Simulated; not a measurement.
# Effective band structure of Ba3MgNb2O9

Wanted: the spectral function A(k,E) of Ba3MgNb2O9 along the parent's path. Spin–orbit coupling is left out of the bands unless a step names it.

Main program and level: unnamed code; DFT, LDA, plane-wave PAW, default files, scalar-relativistic.

## (1) The structure

The structure is trigonal, space group P-3m1 (No. 164). Conventional cell: a = 5.775 Å, b = 5.775 Å, c = 7.088 Å, α = 90.00°, β = 90.00°, γ = 120.00°. Ba has 12 O at 2.87 to 2.89 Å nearest. Nearest to Ba lie 12 O at 2.88 to 2.92 Å. Nb has 6 O at 1.93 to 2.10 Å nearest. Mg has 6 O at 2.11 Å nearest. Nearest to O lie 1 Nb at 1.93 Å and 1 Mg at 2.11 Å and 4 Ba at 2.87 to 2.92 Å. Nearest to O lie 2 Nb at 2.10 Å and 4 Ba at 2.88 to 2.89 Å. Farther neighbours and most contacts between anions are not listed.

## (2) Effective bands

The supercell folds the bands of 3 small cells together. Projecting each state on the small cell's wave vectors undoes that and gives the initial-state part of what angle-resolved photoemission maps, without matrix elements.

input.yaml

```yaml
crystal:
  lattice:
    - [5.77544, 0.0, 0.0]
    - [-2.88772, 5.001677758, 0.0]
    - [0.0, 0.0, 7.08762]
  atoms:
    - { symbol: Ba, position: [0.0, 0.0, 0.0] }
    - { symbol: Ba, position: [0.6666666667, 0.3333333333, 0.33186] }
    - { symbol: Ba, position: [0.3333333333, 0.6666666667, 0.66814] }
    - { symbol: Nb, position: [0.6666666667, 0.3333333333, 0.82079], spin: -0.6 }
    - { symbol: Nb, position: [0.3333333333, 0.6666666667, 0.17921], spin: 0.6 }
    - { symbol: Mg, position: [0.0, 0.0, 0.5] }
    - { symbol: O, position: [0.82939, 0.17061, 0.6743] }
    - { symbol: O, position: [0.82939, 0.65878, 0.6743] }
    - { symbol: O, position: [0.34122, 0.17061, 0.6743] }
    - { symbol: O, position: [0.17061, 0.82939, 0.3257] }
    - { symbol: O, position: [0.65878, 0.82939, 0.3257] }
    - { symbol: O, position: [0.17061, 0.34122, 0.3257] }
    - { symbol: O, position: [0.5, 0.5, 0.0] }
    - { symbol: O, position: [0.0, 0.5, 0.0] }
    - { symbol: O, position: [0.5, 0.0, 0.0] }
magnetization:
  spin_polarized: true
kpoints:
  mp_grid: { grid: [6, 6, 4] }
  band_path:
    path:
      - [[0.0, 0.0, 0.0], [0.5, 0.0, 0.0], [0.333333, 0.333333, 0.0], [0.0, 0.0, 0.0], [0.0, 0.0, 0.5], [0.5, 0.0, 0.5], [0.333333, 0.333333, 0.5], [0.0, 0.0, 0.5]]
      - [[0.5, 0.0, 0.5], [0.5, 0.0, 0.0]]
      - [[0.333333, 0.333333, 0.5], [0.333333, 0.333333, 0.0]]
    npoints: 5
scf:
  occupations: { method: fermi_dirac, width: 0.02 }
  n_extra_bands: 13
hamiltonian:
  xc: lda
  pseudopotentials: { kind: paw }
output:
  forces: true
  stress: true
  dos:
    projected: true
    de: 0.05
    e_range: [-30, 12]
    nscf_kmesh: { grid: [6, 6, 6] }
  fatbands: true
  eigenstates:
    kpoints:
      - [0.0, 0.0, 0.0]
      - [8.338e-05, 0.06241662, -0.06258338]
      - [0.00016675, 0.12483325, -0.12516675]
      - [0.00025012, 0.18724988, -0.18775012]
      - [0.0003335, 0.2496665, -0.2503335]
      - [0.00041688, 0.31208312, -0.31291688]
      # [... 46 more points ...]
      - [0.37499925, -0.37566725, 0.12566875]
      - [0.43749913, -0.43816713, 0.06316887]
    e_range: [-7.0, 6.0]
    unfold: { supercell_matrix: [[1, 0, -1], [0, 1, 1], [1, -1, 1]] }
```

Command:

```bash
$ dft run input.yaml --threads 4 --pin off --max-ram 10240MiB --backend cpu --events-out ev --progress --plain --runs-dir out
```

Numbers of over 12 decimals in the logs are rounded to 6 here.

The program printed:

```text
scf.n_extra_bands = 13 over 60 filled bands (N_el = 120.0): the run solves 73 bands
Engine: dft, x86_64-unknown-linux-gnu
Pseudopotentials: kind: paw
Pseudopotential: Ba, paw, valence charge 10, recommended cutoff 420 eV (normal), Ba.paw
Pseudopotential: Nb, paw, valence charge 13, recommended cutoff 420 eV (normal), Nb.paw
Pseudopotential: Mg, paw, valence charge 10, recommended cutoff 420 eV (normal), Mg.paw
Pseudopotential: O, paw, valence charge 6, recommended cutoff 420 eV (normal), O.paw
Functional definition: SPW92
  exchange = slater_x
  correlation = pw_c
Crystal: 15 atoms, lattice volume = 204.739 Å³
Basis set: ecut = 420 eV, 4031 PW (Γ)
Bands: 73, of which v1, the nominal top of the filled ones, is band 60 counted from 1 (59 counted from 0)
Symmetry: 6 space group operations
Space group: P3m1 (ITA 156), of the structure as read, at distance tolerance 5.9e-5 Å
Magnetic group: BNS 164.87 (UNI 1317), of the structure as read, at distance tolerance 5.9e-5 Å
k-points: 24 of 144 (time reversal used)
Non-local potential: Ba, projectors of the file, l = 0: 3, l = 1: 2, l = 2: 2, l = 3: 2
Non-local potential: Nb, projectors of the file, l = 0: 3, l = 1: 2, l = 2: 2, l = 3: 1
Non-local potential: Mg, projectors of the file, l = 0: 3, l = 1: 2, l = 2: 1
Non-local potential: O, projectors of the file, l = 0: 2, l = 1: 2, l = 2: 1
PAW form: soft (Blöchl's): semilocal exchange-correlation on the pseudo side does not see the compensation charge
PAW frozen core: Ba, regenerated for the run's functional, and the local potential with it (the file was generated under x = pbe(κ = 0.804, μ = 0.219515), c = pbe(β = 0.066725))
PAW frozen core: Nb, regenerated for the run's functional, and the local potential with it (the file was generated under x = pbe(κ = 0.804, μ = 0.219515), c = pbe(β = 0.066725))
PAW frozen core: Mg, regenerated for the run's functional, and the local potential with it (the file was generated under x = pbe(κ = 0.804, μ = 0.219515), c = pbe(β = 0.066725))
PAW frozen core: O, regenerated for the run's functional, and the local potential with it (the file was generated under x = pbe(κ = 0.804, μ = 0.219515), c = pbe(β = 0.066725))
PAW one-centre angular grid: Ba, 194 points (default); XC on 64 Gauss nodes
PAW one-centre angular grid: Nb, 590 points (default); XC on 64 Gauss nodes
PAW one-centre angular grid: Mg, 110 points (default); XC on 64 Gauss nodes
PAW one-centre angular grid: O, 110 points (default); XC on 64 Gauss nodes
Initial density: superposition of atomic densities (chi_scale 0.1, normalization cell, long waves kept (reshape's long-wave potential 0.02 eV rms))
Starting moments: Σ|m| = 1.2 μB on 2 of 15 sites
Starting magnetic order: antiferromagnet; an inversion exchanges its spin sublattices: spin-degenerate at every k-point
Initial wavefunctions: pseudopotential atomic-orbital guess
Functional: x = slater, c = lda
SCF iter   1: F=—  HF=-33147.609682 eV  |F-HF|=—  |Δ(HF+E_count)|=         —  Δρ=3.25e-2 (↑3.25e-2 ↓3.25e-2)  dr2=1.14e1  dr2_m=9.82e-2  M=0.000 μB ∫|m|=0.144 μB  β_m=0.30  ethr=3.10e-3  ⟨swp⟩=9.0  Hψ=16857  notcnv=0  defer=16
Mixer restart at iter 1: flushing history
preconditioner: auto → Resta (q_TF=auto, 2.496 Å⁻¹)  ε∞=5.2  [insulator: Δε(μ)=2.948 eV  Ē_g=11.987 eV  σ=0.020 eV  W_gap=1.00  n_scr=52 (ndim 8)  ℏωp=24.6 eV  f_vac=0.000  D(μ)=0.00/eV (n_scr^D=0)  ε∞_Penn≈5.2]
spin=Collinear: Resta preconditioning applied to the charge; magnetization (m = ρ↑ − ρ↓) channel mixes plain (no charge-response kernel on spin).
SCF iter   2: F=—  HF=-33147.265905 eV  |F-HF|=—  |Δ(HF+E_count)|=   3.44e-1  Δρ=2.22e-2 (↑2.22e-2 ↓2.22e-2)  dr2=5.60e0  dr2_m=5.15e-2  M=0.000 μB ∫|m|=0.098 μB  β_m=0.63  ethr=3.10e-3  ⟨swp⟩=3.0  Hψ=5868  notcnv=0  defer=324
SCF iter   3: F=—  HF=-33146.114574 eV  |F-HF|=—  |Δ(HF+E_count)|=    1.15e0  Δρ=5.78e-3 (↑5.77e-3 ↓5.78e-3)  dr2=2.59e-1  dr2_m=2.56e-4  M=0.000 μB ∫|m|=0.016 μB  β_m=0.64  ethr=3.10e-3  ⟨swp⟩=4.3  Hψ=6619  notcnv=0  defer=324
SCF iter   4: F=—  HF=-33146.149322 eV  |F-HF|=—  |Δ(HF+E_count)|=   3.47e-2  Δρ=2.32e-3 (↑2.32e-3 ↓2.32e-3)  dr2=4.84e-2  dr2_m=3.12e-5  M=0.000 μB ∫|m|=0.006 μB  β_m=0.72  ethr=2.15e-4  ⟨swp⟩=3.3  Hψ=6322  notcnv=0  defer=312
SCF iter   5: F=—  HF=-33146.151233 eV  |F-HF|=—  |Δ(HF+E_count)|=   1.91e-3  Δρ=1.07e-3 (↑1.07e-3 ↓1.07e-3)  dr2=8.47e-3  dr2_m=5.30e-6  M=0.000 μB ∫|m|=0.003 μB  β_m=0.73  ethr=4.03e-5  ⟨swp⟩=2.3  Hψ=6451  notcnv=0  defer=312
SCF iter   6: F=—  HF=-33146.149965 eV  |F-HF|=—  |Δ(HF+E_count)|=   1.27e-3  Δρ=6.10e-4 (↑6.10e-4 ↓6.10e-4)  dr2=3.25e-3  dr2_m=6.93e-7  M=0.000 μB ∫|m|=0.001 μB  β_m=0.65  ethr=7.05e-6  ⟨swp⟩=2.1  Hψ=5899  notcnv=0  defer=312
SCF iter   7: F=—  HF=-33146.149387 eV  |F-HF|=—  |Δ(HF+E_count)|=   5.78e-4  Δρ=1.12e-4 (↑1.12e-4 ↓1.12e-4)  dr2=1.07e-4  dr2_m=1.44e-7  M=0.000 μB ∫|m|=0.000 μB  β_m=0.75  ethr=2.71e-6  ⟨swp⟩=2.0  Hψ=4758  notcnv=0  defer=312
SCF iter   8: F=—  HF=-33146.149366 eV  |F-HF|=—  |Δ(HF+E_count)|=   2.14e-5  Δρ=2.28e-5 (↑2.28e-5 ↓2.27e-5)  dr2=4.21e-6  dr2_m=8.65e-9  M=0.000 μB ∫|m|=0.000 μB  β_m=0.86  ethr=8.89e-8  ⟨swp⟩=2.0  Hψ=6316  notcnv=0  defer=312
SCF iter   9: F=—  HF=-33146.149364 eV  |F-HF|=—  |Δ(HF+E_count)|=   1.14e-6  Δρ=4.10e-6 (↑4.05e-6 ↓4.10e-6)  dr2=1.39e-7  dr2_m=1.23e-10  M=0.000 μB ∫|m|=0.000 μB  β_m=0.87  ethr=3.51e-9  ⟨swp⟩=2.0  Hψ=6284  notcnv=0  defer=312
SCF iter  10: F=-33146.149364 eV  HF=-33146.149364 eV  |F-HF|=9.90e-9  |Δ(HF+E_count)|=   5.05e-8  Δρ=1.28e-6 (↑1.28e-6 ↓1.27e-6)  dr2=1.54e-8  dr2_m=2.86e-12  M=0.000 μB ∫|m|=0.000 μB  ethr=8.33e-11  ⟨swp⟩=16.5  Hψ=22837  notcnv=0
SCF 1 converged in 10 iterations: F = -33146.149364 eV  dr2 = 1.54e-8
  greatest PAW one-centre occupation: 1.000 electrons in one spin orbital (limit 2), on the Mg atom at site 5 (counted from 0), in its partial waves of l = 1
WARN: the starting moments were not kept: the SCF closed with an absolute magnetisation of 1.0e-6 μB, where they sum to 1.2 μB in size (2 sites). That is at most 0.1 of that sum. Measured as dr2_m measures the in/out step, that magnetisation stands 1.0e-13 eV from none, at or under the dr2_threshold of 1.0e-7 eV: it is no larger than a step whose dr2_m would equal this threshold. The system may hold no moment; this S [...]
NSCF: frozen V_eff on 48 k-points
NSCF: frozen V_eff on 34 k-points
[...]
SCF converged after 10 iterations
Magnetization: 0.0000 μB (60.0000 up, 60.0000 down)
Absolute magnetization: 0.0000 μB (∫|ρ↑−ρ↓|, with the PAW one-centre terms)
Spin contamination: 0.0000 ħ² per cell (⟨S²⟩ above its minimum at these occupations)
Per-site moments (μB) at R_I (Å): [(-1.3575120175162609e-9, 1.184214), (-1.4280715055930329e-9, 1.189260), (-4.699811787548732e-10, 1.189260), (-1.024645020508367e-7, 0.796420), (9.478758498488098e-8, 0.796420), (-6.073494907368316e-10, 0.869081), (6.36868209483791e-8, 0.796420), (6.368682094208335e-8, 0.796420), (6.368682096199419e-8, 0.796420), (-5.1863120586928986e-8, 0.796420), (-5.186312061647156e-8, 0.796420), (-5.18631205593443e-8, 0.796420), (1.4239849178924788e-8, 0.864577), (1.423984921981851e-8, 0.864577), (1.4239849070933044e-8, 0.864577)]
Free energy (F): -33146.149364 eV
Harris-Foulkes:  -33146.149364 eV  (|F-HF|=9.90e-9)
Internal energy: -33146.149364 eV  (E = F + TS)
E sigma→0 (E₀):  -33146.149364 eV
Fermi energy:    10.888781 eV
--- Per-component energies (eV) ---
  E_band       = -543.033966
  E_kinetic    = 2946.017606
  E_local      = -7065.060183  (includes V_loc(G=0)·N_el)
  E_nonlocal   = 961.324203
  E_hartree    = 2513.321052
  E_xc         = -1539.789381
  E_vxc        = -1720.881543  (∫ρ·V_xc dr)
  E_paw        = -22693.535683  (= ΣΔE_a)
  E_vpaw       = -691.101847  (= ΣTr[D̂ρ^β])
  E_aug_tail   = 0.022444  (compensation charges beyond the density's cutoff)
  E_ewald      = -8271.171130
  E_core_change = 2.721708  (= ΣΔE_core)
  E_smearing   = -0.000000  (= −TS)
  E_closure    = -0.000000  (closes the sum)
  Σ components = -33146.149364   (vs F -33146.149364, Δ=0.00e0)
--- Forces (eV/Å), atoms counted from 1 ---
  atom   1  Ba     0.00000000     0.00000000     0.00002024
  atom   2  Ba     0.00000000     0.00000000     0.03290383
  atom   3  Ba    -0.00000000    -0.00000000    -0.03291611
  atom   4  Nb    -0.00000000    -0.00000000    -0.13307147
  atom   5  Nb     0.00000000     0.00000000     0.13304846
  atom   6  Mg    -0.00000000    -0.00000000    -0.00002962
  atom   7  O     -0.30436925     0.17572767     0.17726973
  atom   8  O     -0.00000000    -0.35145533     0.17726973
  atom   9  O      0.30436925     0.17572767     0.17726973
  atom  10  O      0.30436433    -0.17572483    -0.17725718
  atom  11  O     -0.30436433    -0.17572483    -0.17725718
  atom  12  O     -0.00000000     0.35144965    -0.17725718
  atom  13  O     -0.00001118     0.00000646     0.00001177
  atom  14  O      0.00001118     0.00000646     0.00001177
  atom  15  O      0.00000000    -0.00001291     0.00001177
  max |Σ_I F_I| component: 2.83e-5 eV/Å
--- Stress (GPa, compression-positive) ---
       -6.686342       0.000000      -0.000000
        0.000000      -6.686342      -0.000000
       -0.000000      -0.000000      -6.458016
  P = ⅓ Tr σ = -6.6102 GPa (-66.102 kbar)
--- Band table (eV; the first three rows and the last of 48) ---
  k-point 0 ↑: bands = [... 56 lower, 9.1498, 9.2580, 9.2580, 9.2708, 12.2604, 12.4136, 12.4136, 14.0115, ... 9 higher]
  k-point 1 ↑: bands = [... 56 lower, 9.1738, 9.3210, 9.3210, 9.4076, 12.4291, 12.5852, 12.5852, 13.9036, ... 9 higher]
  k-point 2 ↑: bands = [... 56 lower, 9.1196, 9.4804, 9.4804, 9.4819, 12.6306, 12.7467, 12.7467, 13.7905, ... 9 higher]
  k-point 23 ↓: bands = [... 56 lower, 8.8064, 8.8461, 8.8684, 8.8685, 13.1165, 13.1165, 13.1541, 13.9295, ... 9 higher]
```

It took 1.8 min on 4 threads of Intel Xeon Platinum 8488C (Sapphire Rapids), shared host; peak memory 1.3 GiB; 7 min of CPU time.

This step gave:

```
free energy                                    : -33146.1494 eV
Fermi energy                                   : 10.89 eV
symmetry operations                            : 6
pressure                                       : -6.610 GPa
gap on the k-mesh                              : 2.778 eV
zero of energy                                 : valence-band maximum
share of occupied states in no projected shell : 0.0127 of the occupied states in the window
gap on the path                                : 2.779 eV
least direct gap on the path                   : 2.980 eV
valence top on path                            : 0 eV
```

A(k,E), total, spin up over k along the path and E. Zero: valence-band maximum.

Ten even steps from '_' (0.0 eV⁻¹) to '@' (4.8 eV⁻¹), each cell a mean:
```
--::::++--......::__::--::----__--__++%%%%--____::**%%--::::
____==..____________..==______--______....________....______
__--::__________________--__..--____________________________
**--____________________::**++______________________________
______--==----====--..__________..==++==++====----==++======
____--..____::....::++--______..==..__________....______....
..--..____....________--==..--++..__________..::..__________
++::......______________..++--______________________________
____________________________________________________________
____________________________________________________________
____________________________________________________________
____________________________________________________________
++::________..------..__::++++..__..%%@@@@**..____++@@++----
==##****##++==..::..--++**==++**%%%%--____==##++++::..++**--
@@@@**----++##%%**##%%%%@@@@@@##--..________::**++..__..::++
++==++##****==------====++++++**--......____..==++::......--
****%%%%##==::......--====**++--==--::::::====--++==::::::..
__....--==++====--------==__::++**##**####++++****++##**==--
__________::--..::..::::______..::::::__..----::..__..--::::
____....__..--==++++==..________::==**++++==::..__--++==++++
______..::....::--::__________________::::::......::::::..::
____________________________________________________________
```
Columns: k along the path (Å⁻¹) from 0 to 5.81 (not evenly spaced); rows upwards: E (eV) from -5.29 to 6.88.

A(k,E), total, spin dn over k along the path and E. Zero: valence-band maximum.

Ten even steps from '_' (0.0 eV⁻¹) to '@' (4.8 eV⁻¹), each cell a mean:
```
--::::++--......::__::--::----__--__++%%%%--____::**%%--::::
____==..____________..==______--______....________....______
__--::__________________--__..--____________________________
**--____________________::**++______________________________
______--==----====--..__________..==++==++====----==++======
____--..____::....::++--______..==..__________....______....
..--..____....________--==..--++..__________..::..__________
++::......______________..++--______________________________
____________________________________________________________
____________________________________________________________
____________________________________________________________
____________________________________________________________
++::________..------..__::++++..__..%%@@@@**..____++@@++----
==##****##++==..::..--++**==++**%%%%--____==##++++::..++**--
@@@@**----++##%%**##%%%%@@@@@@##--..________::**++..__..::++
++==++##****==------====++++++**--......____..==++::......--
****%%%%##==::......--====**++--==--::::::====--++==::::::..
__....--==++====--------==__::++**##**####++++****++##**==--
__________::--..::..::::______..::::::__..----::..__..--::::
____....__..--==++++==..________::==**++++==::..__--++==++++
______..::....::--::__________________::::::......::::::..::
____________________________________________________________
```
Columns: k along the path (Å⁻¹) from 0 to 5.81 (not evenly spaced); rows upwards: E (eV) from -5.29 to 6.88.

(Continued in part 2 of 2.)

[Logs are printed without paths, hosts, clocks, repeated set-up lines and the standing remarks that a program may print on its own settings, such as how far it seeks lower states.]

[Hosts, paths, dates, database ids (printed as entryN), source tags and the programs' standing remarks are cut or masked in the printed files.]

[Maps of the electrostatic potential energy from the program leave out the sawtooth potential of an applied field or a dipole correction, so their vacuum need not be flat; work functions include it.]
